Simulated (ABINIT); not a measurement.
# BaTiO3 (P4mm): G0W0 with and without spin-orbit coupling

Is the spin-orbit change of the gap of BaTiO3 (P4mm) the same in DFT and in GW?

Program: ABINIT 10.8.3. Level of theory: PBE and many-body steps on it, plane waves. Results are calculated unless marked as measured.

## Step 1: Starting point

Symmetry: P4mm, No. 99, tetragonal system. The conventional cell has a = 3.990 Å, b = 3.990 Å, c = 4.023 Å, α = 90.00°, β = 90.00°, γ = 90.00°. Nearest to Ba lie 12 O at 2.80 to 2.87 Å. Nearest to Ti lie 6 O at 1.84 to 2.18 Å. Nearest to O lie 2 Ti at 1.84 to 2.18 Å and 4 Ba at 2.82 Å. Nearest to O lie 2 Ti at 2.00 Å and 4 Ba at 2.80 to 2.87 Å. Farther neighbours and most contacts between anions are not listed.

The cell and positions come from the Crystallography Open Database and are kept as given unless a step says otherwise. Spin-orbit coupling is left out unless a step names it.

## Step 2: Empty states on the mesh, 2×2×2 mesh, 55 bands

This step: ABINIT 10.8.3; DFT, PBE, plane waves, norm-conserving pseudopotentials.

The sums over transitions need many empty states on a uniform mesh; this step solves for them.

run.abi

```
acell 3*1.0 Angstrom
rprim 
  3.990480000000 0.000000000000 0.000000000000
  0.000000000000 3.990480000000 0.000000000000
  0.000000000000 0.000000000000 4.023030000000
ntypat 3
znucl 56 22 8
natom 5
typat 1 2 3 3 3
xred 
  0.000000000000 0.000000000000 0.000000000000
  0.500000000000 0.500000000000 0.522000000000
  0.500000000000 0.500000000000 0.979000000000
  0.500000000000 0.000000000000 0.488000000000
  0.000000000000 0.500000000000 0.488000000000
pp_dirpath "pseudos"
pseudos "Ba.upf, Ti.upf, O.upf"
ecut 38
ngkpt 2 2 2
nshiftk 1
shiftk 0 0 0
kptopt 1
chksymbreak 0
iscf -2
irdden 1
istwfk *1
nband 55
nbdbuf 4
tolwfr 1e-09
nstep 60
prtvol 0
indata_prefix "in"
outdata_prefix "out"
tmpdata_prefix "tmp"
```

Started as:

```console
> OMP_NUM_THREADS=1 mpirun -n 4 abinit run.abi > log
```

Numbers of over 12 decimals in the logs are rounded to 6 here.

The log of the run:

```text
.Version 10.8.3 of ABINIT. v10.8.2 released Aug 2026.

 Symmetries : space group P4 m m (# 99); Bravais tP (primitive tetrag.)
[... echo of the input left out ...]
== DATASET  1 ==================================================================
-   mpi_nproc: 4, omp_nthreads: 1 (-1 if OMP is not activated)

--- !DatasetInfo
iteration_state: {dtset: 1, }
dimensions: {natom: 5, nkpt: 6, mband: 55, nsppol: 1, nspinor: 1, nspden: 1, mpw: 4868, }
cutoff_energies: {ecut:  38.0, pawecutdg:  -1.0, }
[...]
0.85942    0.85942    0.86697    0.92752    0.97080    0.97203    0.97203    1.01533
   1.01710    1.01710    1.09072    1.09966    1.17495    1.18517    1.18517    1.30180
   1.30342    1.30342    1.38234    1.38771    1.40680    1.40681    1.41741
 prteigrs : prtvol=0 or 1, do not print more k-points.

== END DATASET(S) ==============================================================
================================================================================

 -outvars: echo values of variables after computation  --------
            nband          55
             nkpt           6
          spgroup          99
 [... the other variables as echoed above ...]

 Calculation completed.
```

It took 15 s on 4 MPI ranks of Arm Neoverse V2, shared host; peak memory 0.29 GiB; 59 s of CPU time.

This step gave:

```
gap                                                           : 1.851 eV
k of the valence top                                          : 0.5, 0.5, 0.5
k of the conduction bottom                                    : 0, 0, 0
least direct gap                                              : 2.222 eV
k points computed                                             : 6
lowest point of the top converged band, above the valence top : 28.36 eV
```

On this mesh the gap is 1.851 eV.

The density comes from a self-consistent run that is not shown.

## Step 3: Screening, 2×2×2 mesh, 51 bands, screening to 98 eV

The RPA dielectric matrix is built and inverted for each q.

This step: RPA screening on PBE, plane waves, norm-conserving pseudopotentials.

run.abi, as its differences from that of step 2:

```diff
@@ -23,10 +23,11 @@
 chksymbreak 0
-iscf -2
-irdden 1
 istwfk *1
-nband 55
-nbdbuf 4
-tolwfr 1e-09
-nstep 60
-prtvol 0
+occopt 1
+irdwfk 1
+optdriver 3
+nband 51
+ecuteps 3.6
+inclvkb 0
+awtr 1
+symchi 1
 indata_prefix "in"
```

The log of the run:

```text
.Version 10.8.3 of ABINIT. v10.8.2 released Aug 2026.

 Symmetries : space group P4 m m (# 99); Bravais tP (primitive tetrag.)
[... echo of the input left out ...]
== DATASET  1 ==================================================================
-   mpi_nproc: 4, omp_nthreads: 1 (-1 if OMP is not activated)

--- !DatasetInfo
iteration_state: {dtset: 1, }
dimensions: {natom: 5, nkpt: 6, mband: 51, nsppol: 1, nspinor: 1, nspden: 1, mpw: 4868, }
cutoff_energies: {ecut:  38.0, pawecutdg:  -1.0, }
electrons: {nelect:   4.00000000E+01, charge:   0.00000000E+00, occopt:   1.00000000E+00, tsmear:   1.00000000E-02, }

 SCREENING: Calculation of the susceptibility and dielectric matrices

 Based on a program developped by R.W. Godby, V. Olevano, G. Onida, and L. Reining.
 Incorporated in ABINIT by V. Olevano, G.-M. Rignanese, and M. Torrent.
.Using double precision arithmetic ; gwpc =  8

[... cell and pseudopotentials left out ...]
--------------------------------------------------------------------------------

 ==== K-mesh for the wavefunctions ====
 Number of points in the irreducible wedge :     6
[... list of points left out ...]
 Together with  8 symmetry operations and time-reversal symmetry
 yields     8 points in the full Brillouin Zone.

 ==== Q-mesh for the screening function ====
 Number of points in the irreducible wedge :     6
[... list of points left out ...]
 Together with  8 symmetry operations and time-reversal symmetry
 yields     8 points in the full Brillouin Zone.

 setmesh: FFT mesh size selected  =    27x   27x   27
          total number of points  =        19683

 vcoul_init : cutoff-mode = AUXILIARY_FUNCTION
 q-points for optical limit:   1
     1)      0.000010    0.000020    0.000030

- screening: taking advantage of time-reversal symmetry
- Maximum band index for partially occupied states nbvw = 20
- Remaining bands to be divided among processors   nbcw = 31
- Number of bands treated by each node ~7

 Number of electrons calculated from density =   40.0000; Expected =   40.0000
 average of density, n =  0.092525
 r_s =    1.3716
 omega_plasma =   29.3417 [eV]

 calculating chi0 at frequencies [eV] :
  1    0.000000E+00    0.000000E+00
  2    0.000000E+00    2.934172E+01

--------------------------------------------------------------------------------
  q-point number  1        q = ( 0.000000, 0.000000, 0.000000) [r.l.u.]
--------------------------------------------------------------------------------
[... chi0 elements left out ...]
 For q-point:  0.000010 0.000020 0.000030
  dielectric constant =   8.8818
  dielectric constant without local fields =   9.7586

  Average fulfillment of the sum rule on Im[epsilon] for q-point    1 :     33.95  [%]
[... wings left out ...]
  q-point number  2        q = ( 0.500000, 0.000000, 0.000000) [r.l.u.]
--------------------------------------------------------------------------------
[... chi0 elements left out ...]
  Average fulfillment of the sum rule on Im[epsilon] for q-point    2 :     46.41  [%]

 [... 4 further q-points ...]
```

It took 4.2 s on 4 MPI ranks; peak memory 0.49 GiB.

Numbers from this step:

| Item | Value |
| --- | --- |
| ε∞ with local fields, on this mesh, along the program's q direction | 8.882 |
| the same without local fields | 9.759 |
| plasma frequency | 29.34 eV |
| plane waves in the screening matrix | 147 |

Local fields lower ε∞ by 9 %. On a Γ-centred mesh this coarse the value itself is usually too large, while a short band sum pulls it down.

## Step 4: Scalar-relativistic

The self-energy is evaluated for the states that the input lists, and the levels follow from it, in one-shot runs by the linearised quasiparticle equation.

This step: G0W0 on PBE, plane waves, norm-conserving pseudopotentials.

run.abi, as its differences from that of step 3:

```diff
@@ -26,8 +26,17 @@
 irdwfk 1
-optdriver 3
+optdriver 4
 nband 51
+gwcalctyp 0
+ecutsigx 38
+symsigma 1
+nkptgw 2
+kptgw 
+  0.5000000000 0.5000000000 0.5000000000
+  0.0000000000 0.0000000000 0.0000000000
+bdgw 
+  18 23
+  19 23
 ecuteps 3.6
-inclvkb 0
-awtr 1
-symchi 1
+irdscr 1
+ppmodel 1
 indata_prefix "in"
```

The log of the run:

```text
.Version 10.8.3 of ABINIT. v10.8.2 released Aug 2026.

 Symmetries : space group P4 m m (# 99); Bravais tP (primitive tetrag.)
[... echo of the input left out ...]
== DATASET  1 ==================================================================
-   mpi_nproc: 4, omp_nthreads: 1 (-1 if OMP is not activated)

--- !DatasetInfo
iteration_state: {dtset: 1, }
dimensions: {natom: 5, nkpt: 6, mband: 51, nsppol: 1, nspinor: 1, nspden: 1, mpw: 4868, }
cutoff_energies: {ecut:  38.0, pawecutdg:  -1.0, }
electrons: {nelect:   4.00000000E+01, charge:   0.00000000E+00, occopt:   1.00000000E+00, tsmear:   1.00000000E-02, }

 SIGMA: Calculation of the GW corrections

 Based on a program developped by R.W. Godby, V. Olevano, G. Onida, and L. Reining.
 Incorporated in ABINIT by V. Olevano, G.-M. Rignanese, and M. Torrent.
.Using double precision arithmetic ; gwpc =  8

[... cell and pseudopotentials left out ...]
--------------------------------------------------------------------------------

 ==== K-mesh for the wavefunctions ====
 Number of points in the irreducible wedge :     6
[... list of points left out ...]
 Together with  8 symmetry operations and time-reversal symmetry
 yields     8 points in the full Brillouin Zone.

 ==== Q-mesh for screening function ====
 Number of points in the irreducible wedge :     6
[... list of points left out ...]
 Together with  8 symmetry operations and time-reversal symmetry
 yields     8 points in the full Brillouin Zone.

 vcoul_init : cutoff-mode = AUXILIARY_FUNCTION
 q-points for optical limit:   1
     1)      0.000010    0.000020    0.000030
 setmesh: FFT mesh size selected  =    45x   45x   45
          total number of points  =        91125

 Number of electrons calculated from density =   40.0000; Expected =   40.0000
 average of density, n =  0.092525
 r_s =    1.3716
 omega_plasma =   29.3417 [eV]

 === KS Band Gaps ===
  >>>> For spin  1
   Minimum direct gap =   2.2217 [eV], located at k-point      :   0.0000  0.0000  0.0000
   Fundamental gap    =   1.8512 [eV], Top of valence bands at :   0.5000  0.5000  0.5000
                                       Bottom of conduction at :   0.0000  0.0000  0.0000
 SIGMA fundamental parameters:
 PLASMON POLE MODEL  1
 number of plane-waves for SigmaX                 4865
 number of plane-waves for SigmaC and W            147
 number of plane-waves for wavefunctions          4865
 number of bands                                    51
 number of independent spin polarizations            1
 number of spinorial components                      1
 number of k-points in IBZ                           6
 number of q-points in IBZ                           6
 number of symmetry operations                       8
 number of k-points in BZ                            8
 number of q-points in BZ                            8
 number of frequencies for dSigma/dE                 9
 frequency step for dSigma/dE [eV]                0.25
 number of omega for Sigma on real axis              0
 max omega for Sigma on real axis  [eV]           0.00
 zcut for avoiding poles [eV]                     0.10

 EPSILON^-1 parameters (SCR file):
 dimension of the eps^-1 matrix on file            147
 dimension of the eps^-1 matrix used               147
 number of plane-waves for wavefunctions          4865
 number of bands                                    51
 number of q-points in IBZ                           6
 number of frequencies                               2
 number of real frequencies                          1
 number of imag frequencies                          1

 matrix elements of self-energy operator (all in [eV])

 Perturbative Calculation

--- !SelfEnergy_ee
iteration_state: {dtset: 1, }
kpoint     : [   0.500,    0.500,    0.500, ]
spin       : 1
KS_gap     :    4.248
QP_gap     :    6.020
Delta_QP_KS:    1.772
data: !SigmaeeData |
     Band     E0 <VxcDFT>   SigX SigC(E0)      Z dSigC/dE  Sig(E)    E-E0       E
       18   6.542 -19.990 -24.733   5.518   0.765  -0.306 -19.397   0.593   7.135
       19   6.542 -19.990 -24.733   5.518   0.765  -0.306 -19.397   0.593   7.135
       20   6.718 -20.048 -24.855   5.606   0.765  -0.308 -19.437   0.611   7.329
       21  10.965 -21.814 -13.031  -5.622   0.754  -0.327 -19.431   2.383  13.348
       22  10.977 -21.832 -13.234  -5.358   0.745  -0.343 -19.419   2.412  13.390
       23  10.977 -21.832 -13.234  -5.358   0.745  -0.343 -19.419   2.412  13.390

--- !SelfEnergy_ee
iteration_state: {dtset: 1, }
kpoint     : [   0.000,    0.000,    0.000, ]
spin       : 1
KS_gap     :    2.222
QP_gap     :    3.768
Delta_QP_KS:    1.546
data: !SigmaeeData |
     Band     E0 <VxcDFT>   SigX SigC(E0)      Z dSigC/dE  Sig(E)    E-E0       E
       19   6.347 -20.046 -24.594   5.288   0.770  -0.299 -19.476   0.570   6.917
       20   6.347 -20.046 -24.594   5.288   0.770  -0.299 -19.476   0.570   6.917
       21   8.569 -18.719 -10.916  -5.074   0.775  -0.290 -16.603   2.116  10.685
       22   8.936 -19.030 -11.742  -4.546   0.780  -0.282 -16.892   2.139  11.075
       23   8.936 -19.030 -11.742  -4.546   0.780  -0.282 -16.892   2.139  11.075

== END DATASET(S) ==============================================================
================================================================================

 -outvars: echo values of variables after computation  --------
           etotal      0.0000000000E+00
            nband          51
             nkpt           6
          spgroup          99
 [... the other variables as echoed above ...]

 Calculation completed.
```

It took 4 s on 4 MPI ranks; peak memory 0.61 GiB.

This step gave:

```
G0W0 gap on the points computed              : 3.356 eV
starting gap on the mesh                     : 1.851 eV
k of the valence top                         : 0.5, 0.5, 0.5
k of the conduction bottom                   : 0, 0, 0
Z at the valence top                         : 0.765
Z at the conduction bottom                   : 0.775
least direct G0W0 gap on the computed points : 3.768 eV
```

The gap on the mesh goes from 1.85 eV to 3.36 eV, a correction of +1.50 eV.

## Step 5: Empty states on the mesh, 2×2×2 mesh, 112 bands

This step: DFT, PBE with spin-orbit coupling, plane waves, norm-conserving pseudopotentials.

run.abi, as its differences from that of step 4:

```diff
@@ -18,2 +18,3 @@
 ecut 38
+nspinor 2
 ngkpt 2 2 2
@@ -23,20 +24,10 @@
 chksymbreak 0
+iscf -2
+irdden 1
 istwfk *1
-occopt 1
-irdwfk 1
-optdriver 4
-nband 51
-gwcalctyp 0
-ecutsigx 38
-symsigma 1
-nkptgw 2
-kptgw 
-  0.5000000000 0.5000000000 0.5000000000
-  0.0000000000 0.0000000000 0.0000000000
-bdgw 
-  18 23
-  19 23
-ecuteps 3.6
-irdscr 1
-ppmodel 1
+nband 112
+nbdbuf 10
+tolwfr 1e-09
+nstep 60
+prtvol 0
 indata_prefix "in"
```

The log of the run:

```text
.Version 10.8.3 of ABINIT. v10.8.2 released Aug 2026.

 Symmetries : space group P4 m m (# 99); Bravais tP (primitive tetrag.)
[... echo of the input left out ...]
== DATASET  1 ==================================================================
-   mpi_nproc: 4, omp_nthreads: 1 (-1 if OMP is not activated)

--- !DatasetInfo
iteration_state: {dtset: 1, }
dimensions: {natom: 5, nkpt: 6, mband: 112, nsppol: 1, nspinor: 2, nspden: 1, mpw: 4868, }
cutoff_energies: {ecut:  38.0, pawecutdg:  -1.0, }
[...]
1.31236    1.31236    1.31404    1.31404    1.38230    1.38230    1.38768    1.38768
   1.40569    1.40569    1.40831    1.40831    1.41846    1.41846    1.43192    1.43192
 prteigrs : prtvol=0 or 1, do not print more k-points.

== END DATASET(S) ==============================================================
================================================================================

 -outvars: echo values of variables after computation  --------
            nband         112
             nkpt           6
          spgroup          99
 [... the other variables as echoed above ...]

 Calculation completed.
```

Elapsed: 83 s, on 4 MPI ranks; peak memory 0.41 GiB.

Numbers from this step:

| Item | Value |
| --- | --- |
| gap | 1.845 eV |
| k of the valence top | 0.5, 0.5, 0.5 |
| k of the conduction bottom | 0, 0, 0 |
| least direct gap | 2.172 eV |
| k points computed | 6 |
| lowest point of the top converged band, above the valence top | 28.36 eV |

On this mesh the gap is 1.845 eV.

The density comes from a self-consistent run that is not shown, made with spin-orbit coupling and fully relativistic files.

## Step 6: Screening, 2×2×2 mesh, 102 bands, screening to 98 eV

This step: RPA screening on PBE with spin-orbit coupling, plane waves, norm-conserving pseudopotentials.

run.abi, as its differences from that of step 5:

```diff
@@ -24,10 +24,11 @@
 chksymbreak 0
-iscf -2
-irdden 1
 istwfk *1
-nband 112
-nbdbuf 10
-tolwfr 1e-09
-nstep 60
-prtvol 0
+occopt 1
+irdwfk 1
+optdriver 3
+nband 102
+ecuteps 3.6
+inclvkb 0
+awtr 1
+symchi 1
 indata_prefix "in"
```

The log of the run:

```text
.Version 10.8.3 of ABINIT. v10.8.2 released Aug 2026.

 Symmetries : space group P4 m m (# 99); Bravais tP (primitive tetrag.)
[... echo of the input left out ...]
== DATASET  1 ==================================================================
-   mpi_nproc: 4, omp_nthreads: 1 (-1 if OMP is not activated)

--- !DatasetInfo
iteration_state: {dtset: 1, }
dimensions: {natom: 5, nkpt: 6, mband: 102, nsppol: 1, nspinor: 2, nspden: 1, mpw: 4868, }
cutoff_energies: {ecut:  38.0, pawecutdg:  -1.0, }
electrons: {nelect:   4.00000000E+01, charge:   0.00000000E+00, occopt:   1.00000000E+00, tsmear:   1.00000000E-02, }

 SCREENING: Calculation of the susceptibility and dielectric matrices

 Based on a program developped by R.W. Godby, V. Olevano, G. Onida, and L. Reining.
 Incorporated in ABINIT by V. Olevano, G.-M. Rignanese, and M. Torrent.
.Using double precision arithmetic ; gwpc =  8

[... cell and pseudopotentials left out ...]
--------------------------------------------------------------------------------

 ==== K-mesh for the wavefunctions ====
 Number of points in the irreducible wedge :     6
[... list of points left out ...]
 Together with  8 symmetry operations and time-reversal symmetry
 yields     8 points in the full Brillouin Zone.

 ==== Q-mesh for the screening function ====
 Number of points in the irreducible wedge :     6
[... list of points left out ...]
 Together with  8 symmetry operations and time-reversal symmetry
 yields     8 points in the full Brillouin Zone.

 setmesh: FFT mesh size selected  =    27x   27x   27
          total number of points  =        19683

 vcoul_init : cutoff-mode = AUXILIARY_FUNCTION
 q-points for optical limit:   1
     1)      0.000010    0.000020    0.000030

- screening: taking advantage of time-reversal symmetry
- Maximum band index for partially occupied states nbvw = 40
- Remaining bands to be divided among processors   nbcw = 62
- Number of bands treated by each node ~15

 Number of electrons calculated from density =   40.0000; Expected =   40.0000
 average of density, n =  0.092525
 r_s =    1.3716
 omega_plasma =   29.3417 [eV]

 calculating chi0 at frequencies [eV] :
  1    0.000000E+00    0.000000E+00
  2    0.000000E+00    2.934172E+01

--------------------------------------------------------------------------------
  q-point number  1        q = ( 0.000000, 0.000000, 0.000000) [r.l.u.]
--------------------------------------------------------------------------------
[... chi0 elements left out ...]
 For q-point:  0.000010 0.000020 0.000030
  dielectric constant =   8.9034
  dielectric constant without local fields =   9.7840

  Average fulfillment of the sum rule on Im[epsilon] for q-point    1 :     33.96  [%]
[... wings left out ...]
  q-point number  2        q = ( 0.500000, 0.000000, 0.000000) [r.l.u.]
--------------------------------------------------------------------------------
[... chi0 elements left out ...]
  Average fulfillment of the sum rule on Im[epsilon] for q-point    2 :     46.42  [%]

 [... 4 further q-points ...]
```

Wall time 21 s (4 MPI ranks); peak memory 1.2 GiB.

This step gave:

| Item | Value |
| --- | --- |
| ε∞ with local fields, on this mesh, along the program's q direction | 8.903 |
| the same without local fields | 9.784 |
| plasma frequency | 29.34 eV |
| plane waves in the screening matrix | 147 |

[end of part 1 of 2]

[Paths, hosts, dates, memory and timing lines, banners, echoed tables and standing remarks are left out of the program output.]

[Logs are printed without paths, hosts, clocks, repeated set-up lines and the standing remarks that a program may print on its own settings, such as how far it seeks lower states.]

[Runs of the session that timed out or met a known fault of the program may be left out.]

[Hosts, paths, dates, database ids (printed as entryN), source tags and the programs' standing remarks are cut or masked in the printed files.]

[G0W0 gaps are taken among the corrected bands and points alone; a level outside them can change the order at an edge.]

[Where the unnamed code stands beside ABINIT at settings called matched, ABINIT's density can come from a denser mesh and the files from another edition; pairs whose starting gaps differed by over 0.03 eV were left out, so agreement reads better than it is.]
